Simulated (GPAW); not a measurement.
# GaP (P6_3mc): G0W0 with GPAW, start to end, part 2 of 2

Aim: the G0W0 gap of GaP (P6_3mc) on LDA, step by step.

GPAW 26.7.0; LDA and many-body steps on it, plane waves. Known limits of the many-body steps: not at the basis limit; no spin-orbit coupling; coarse k mesh.

So far. Step 3 (Bands along the symmetry lines): The gap is 1.244 eV, as in the run before at this level. Step 4 (Empty states on the mesh, 3×3×2 mesh, 193 bands): On this mesh the gap is 1.244 eV.

## 5. Screening and self-energy, 3×3×2 mesh, 183 bands, screening to 100 eV

G0W0 replaces the xc potential by the self-energy, built once from these orbitals. Only a window of levels is corrected, while the sums run over the empty bands that the input names.

This step: G0W0 on LDA, plane waves, PAW.

run.py

```python
import json
import numpy as np
from gpaw.mpi import world
from gpaw.response.g0w0 import G0W0

gw = G0W0('full.gpw',
    filename='gw',
    kpts=[0],
    bands=(6, 10),
    ecut=100,
    nbands=183,
    integrate_gamma='WS',
    ppa=True)
gw.calculate()
res = {mode: {k: v for k, v in r.items() if k != 'sigma_eskwn'}
       for mode, r in gw.all_results.items()}

if world.rank == 0:
    with open('result.json', 'w') as f:
        json.dump(res, f, default=lambda x: x.tolist())
```

On the command line:

```
mpirun -n 4 gpaw python run.py
```

Numbers of over 12 decimals in the logs are rounded to 6 here.

The log of the run:

```text
Using integrator: PointIntegrator
FrequencyGridDescriptor(from 0.000+0.000j to 0.000+27.211j eV, 2 points)
Nonperiodic BCs:  [False False False]
Using integrator: PointIntegrator
FrequencyGridDescriptor(from 0.000+0.000j to 0.000+27.211j eV, 2 points)
Nonperiodic BCs:  [False False False]
  ___  _ _ _
 |   || | | |
 | | || | | |
 |__ ||_____|
 |___|

BZ k-points: Symmetries present (total): 6

  [... matrices ...]
18 k-points: 3 x 3 x 2 Monkhorst-Pack grid + [0.000000,0.000000,1/4]
6 k-points in the irreducible part of the Brillouin zone
       k-points in crystal coordinates                weights
   0:     0.00000000    0.00000000    0.00000000          1/18
   1:     0.00000000    0.00000000    0.50000000          1/18
   2:     0.33333333    0.00000000    0.00000000          6/18
   3:     0.33333333    0.00000000    0.50000000          6/18
   4:     0.33333333    0.33333333    0.00000000          2/18
   5:     0.33333333    0.33333333    0.50000000          2/18

Distributing spins, k-points and bands (1 x 1 x 4) over 4 processes
Number of blocks: 1

Quasi particle states:
k-points (IBZ indices): [0]
Band range: (6, 10)
  [... matrices ...]
Computational parameters:
Plane wave cut-off: 100 eV
Number of bands: 183
Coulomb cutoff: None
Broadening: 0.1 eV

fxc modes: GW
Kernel: RPA
Using Godby-Needs plasmon-pole approximation:
  Fitting energy: i*E0, E0 = 1.000 Hartree
Summing all q:

Calculating screened Coulomb potential
No Coulomb truncation
FrequencyGridDescriptor(from 0.000+0.000j to 0.000+27.211j eV, 2 points)
Removing empty qpoint cache files...

Calculating chi0 body with:
    Ground state adapter containing:
    Number of spins: 1
    Number of kpoints: 18
    Number of irreducible kpoints: 6
    Number of completely occupied states: 8
    Number of partially occupied states: 8
    Occupied states memory: 1.5625 M / cpu

    Linear response parametrization:
    q_c: [0.0, 0.0, 0.0]
    Number of frequency points: 2
    Planewave cutoff: 100.0
    Number of bands: 183
    Number of planewaves: 185
    Broadening (eta): 1e-06
    comm.size: 4
    kncomm.size: 4
    blockcomm.size: 1

    Memory estimate of potentially large arrays:
        chi0_wGG: 1.044464 M / cpu
Integrating chi0 body.

Symmetries of q_c:
    Direct symmetries (Uq -> q): 6
    Indirect symmetries (TUq -> q): 6
In total 12 allowed symmetries.

  [... matrices ...]
6 groups of equivalent kpoints. 66.666667% reduction.

Integral kind: response function
Integrating chi0 head and wings.

Symmetries of q_c:
    Direct symmetries (Uq -> q): 6
    Indirect symmetries (TUq -> q): 6
In total 12 allowed symmetries.

  [... matrices ...]
6 groups of equivalent kpoints. 66.666667% reduction.

Integral kind: response function wings

Calculating chi0 body with:
    Ground state adapter containing:
    Number of spins: 1
    Number of kpoints: 18
    Number of irreducible kpoints: 6
    Number of completely occupied states: 8
    Number of partially occupied states: 8
    Occupied states memory: 1.5625 M / cpu

    Linear response parametrization:
[... the further q-points ...]

Results:
f:      Occupation numbers
eps:     KS-eigenvalues [eV]
vxc:     KS vxc [eV]
exx:     Exact exchange [eV]
sigma:   Self-energies [eV]
dsigma:  Self-energy derivatives
Z:       Renormalization factors
qp:      QP-energies [eV]

k-point 0 (0): (0.000, 0.000, 0.000)                GW
band       f     eps     vxc     exx   sigma  dsigma       Z      qp
                                                                   GW
   6   1.000   4.820 -15.120 -16.871   1.347  -0.291   0.775   4.507
   7   1.000   4.820 -15.120 -16.871   1.347  -0.291   0.775   4.507
   8   0.000   6.064 -13.734  -8.858  -3.896  -0.265   0.790   6.839
   9   0.000   6.516 -15.837 -10.762  -3.892  -0.273   0.786   7.445
```

Run time: 14 s. Hardware: 4 MPI ranks of Arm Neoverse V2, shared host; peak memory 1.1 GiB.

Numbers from this step:

```yaml
g0w0_gap_on_the_points_computed: 2.332 eV
least_direct_g0w0_gap_on_the_computed_points: 2.332 eV
z_at_the_valence_top: 0.7746
z_at_the_conduction_bottom: 0.7904
starting_gap_on_the_mesh: 1.244 eV
k_of_the_valence_top: 0, 0, 0
k_of_the_conduction_bottom: 0, 0, 0
```

The gap on the mesh goes from 1.24 eV to 2.33 eV, a correction of +1.09 eV.

Limits: finite bands, cutoff and mesh; no spin-orbit coupling; coarse k mesh. v1 is the top filled band, c1 the lowest empty one. The levels before and after the correction (eV, zero at the valence-band top of each column):

```csv
,conduction bottom,valence top
Kohn-Sham,1.24,0.00
G0W0,2.33,0.00
```

```csv
,level,energy (eV)
Kohn-Sham,Γ v2-v1,0.000
Kohn-Sham,Γ c1,1.244
Kohn-Sham,Γ c2,1.696
G0W0,Γ v2-v1,0.000
G0W0,Γ c1,2.332
G0W0,Γ c2,2.938
```

## 6. Where the time went

Times are wall times on 4 MPI ranks of Arm Neoverse V2, shared host, good to a factor of about two.

```csv
step,time,share,memory (GiB)
ground state,3.9 s,10 %,0.62
bands along the symmetry lines,6.7 s,17 %,0.71
empty states on the mesh,14 s,37 %,1.4
screening and self-energy,14 s,36 %,1.1
```

## 7. What came out

| Property | Result |
| --- | --- |
| LDA gap | 1.24 eV, direct |
| G0W0 gap on the mesh | 2.33 eV |
| GW settings | 3×3×2 mesh, 183 bands, screening to 100 eV, Godby-Needs plasmon pole |
| known limits | not at the basis limit; no spin-orbit coupling; coarse k mesh |

What this shows: G0W0 moves the gap on the mesh from 1.24 eV to 2.33 eV (+1.09 eV), with Z of 0.77 and 0.79 at the edges. Only 1 of the mesh's irreducible points was corrected, so a valley elsewhere could overtake. Bands and cutoff are finite, so the gap is not at the basis limit. The miss can reach some tenths of an eV and take either sign; the mesh is an error of its own. These stock PAW sets were not made for GW; the filled d or f shell of Ga lies in the frozen core, which bears on start and correction. In the G0W0 run levels were corrected at 1 k point alone, so a gap called «on the mesh» is the least over those, and an edge elsewhere would be missed. The 3×3×2 mesh is coarse for this cell, which bears on the long-range parts of exchange and screening. The many-body steps are scalar-relativistic: spin-orbit coupling is not in them.

[Paths, hosts, dates, memory and timing lines, banners, echoed tables and standing remarks are left out of the program output.]

[Logs are printed without paths, hosts, clocks, repeated set-up lines and the standing remarks that a program may print on its own settings, such as how far it seeks lower states.]

[Runs of the session that timed out or met a known fault of the program may be left out.]

[Hosts, paths, dates, database ids (printed as entryN), source tags and the programs' standing remarks are cut or masked in the printed files.]
